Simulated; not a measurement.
## GaAs (F-43m): heat capacity C_V against temperature, fitted and tested on a withheld row

System: GaAs (F-43m), 1 Ga and 1 As in the cell. Cell as run: a = 4.063, b = 4.063, c = 4.063 Å, angles 60.0, 60.0, 60.0°, 2 atoms. From the study “GaAs (F-43m): from the cell to its phonons”.

Method: DFT PBE, scalar-relativistic, plane waves, PAW. Settings shared by all rows: cutoff 420 eV, 12×12×12 k-mesh, 4×4×4 q-mesh, Gaussian occupations, smearing width 0.02 eV. The program's warnings: phonon interpolation lacks quadrupole term. Without the field, the optical modes at Γ form one degenerate level at 252 cm⁻¹. These are harmonic frequencies at zero temperature: anharmonic shifts, linewidths and thermal expansion are left out.

Harmonic thermodynamic functions per atom, from the density of states. Interpolated from a 4×4×4 q mesh.

The table, with one value held back:

```
temperature (K)  heat capacity C_V (J/mol-atom/K)
              0                              0.00
             50                              7.29
            100                             15.38
            200                             21.67
            300                             23.38
            400                                 ?
            500                             24.36
            600                             24.54
            700                             24.64
            800                             24.71
            900                             24.76
           1000                             24.79
```

**Question.** What heat capacity C_V should the row at temperature = 400 K hold? Fit a suitable law to the other rows.

**Law.** At high temperature the harmonic heat capacity approaches 3R as C_V = 3R (1 − Θ²/20T² + b/T⁴), a parabola in 1/T², with Θ the second-moment Debye temperature. Only rows above 0.85 × 3R are used. In symbols, C_V = c0 + c1 w + c2 w², w = 10⁴/T², with heat capacity C_V in J/mol-atom/K.

**Fit.** Least squares on 8 rows gives c0 = 24.9404, c1 = -14.7914 and c2 = 6.8357.

| temperature (K) | w | computed | fit | computed − fit |
| --- | --- | --- | --- | --- |
| 200 | 0.25 | 21.67 | 21.670 | 0.000 |
| 300 | 0.11111 | 23.38 | 23.381 | -0.001 |
| 500 | 0.04 | 24.36 | 24.360 | 0.000 |
| 600 | 0.027778 | 24.54 | 24.535 | 0.005 |
| 700 | 0.020408 | 24.64 | 24.641 | -0.001 |
| 800 | 0.015625 | 24.71 | 24.711 | -0.001 |
| 900 | 0.012346 | 24.76 | 24.759 | 0.001 |
| 1000 | 0.01 | 24.79 | 24.793 | -0.003 |

The intercept, 24.94, stands against 3R = 24.94 J/(mol K). From the linear term, Θ = √(−20 × 10⁴ c1 / c0) = 344 K.

**Prediction.** At temperature = 400 K, w = 0.0625, so the law predicts 24.043 J/mol-atom/K. The computed value is 24.04 J/mol-atom/K, within one unit of its last digit of the prediction. The row lies between fitted rows, so this is an interpolation. The miss is of the size of the rounding of the printed values.

The run (DFPT phonons, PBE, GaAs, 2 atoms, k-mesh 12×12×12, cutoff 420 eV, q-mesh 4×4×4) took 6.5 min on 4 threads of Arm Neoverse V1, shared host.

[Logs are printed without paths, hosts, clocks, repeated set-up lines and the standing remarks that a program may print on its own settings, such as how far it seeks lower states.]

[Hosts, paths, dates, database ids (printed as entryN), source tags and the programs' standing remarks are cut or masked in the printed files.]
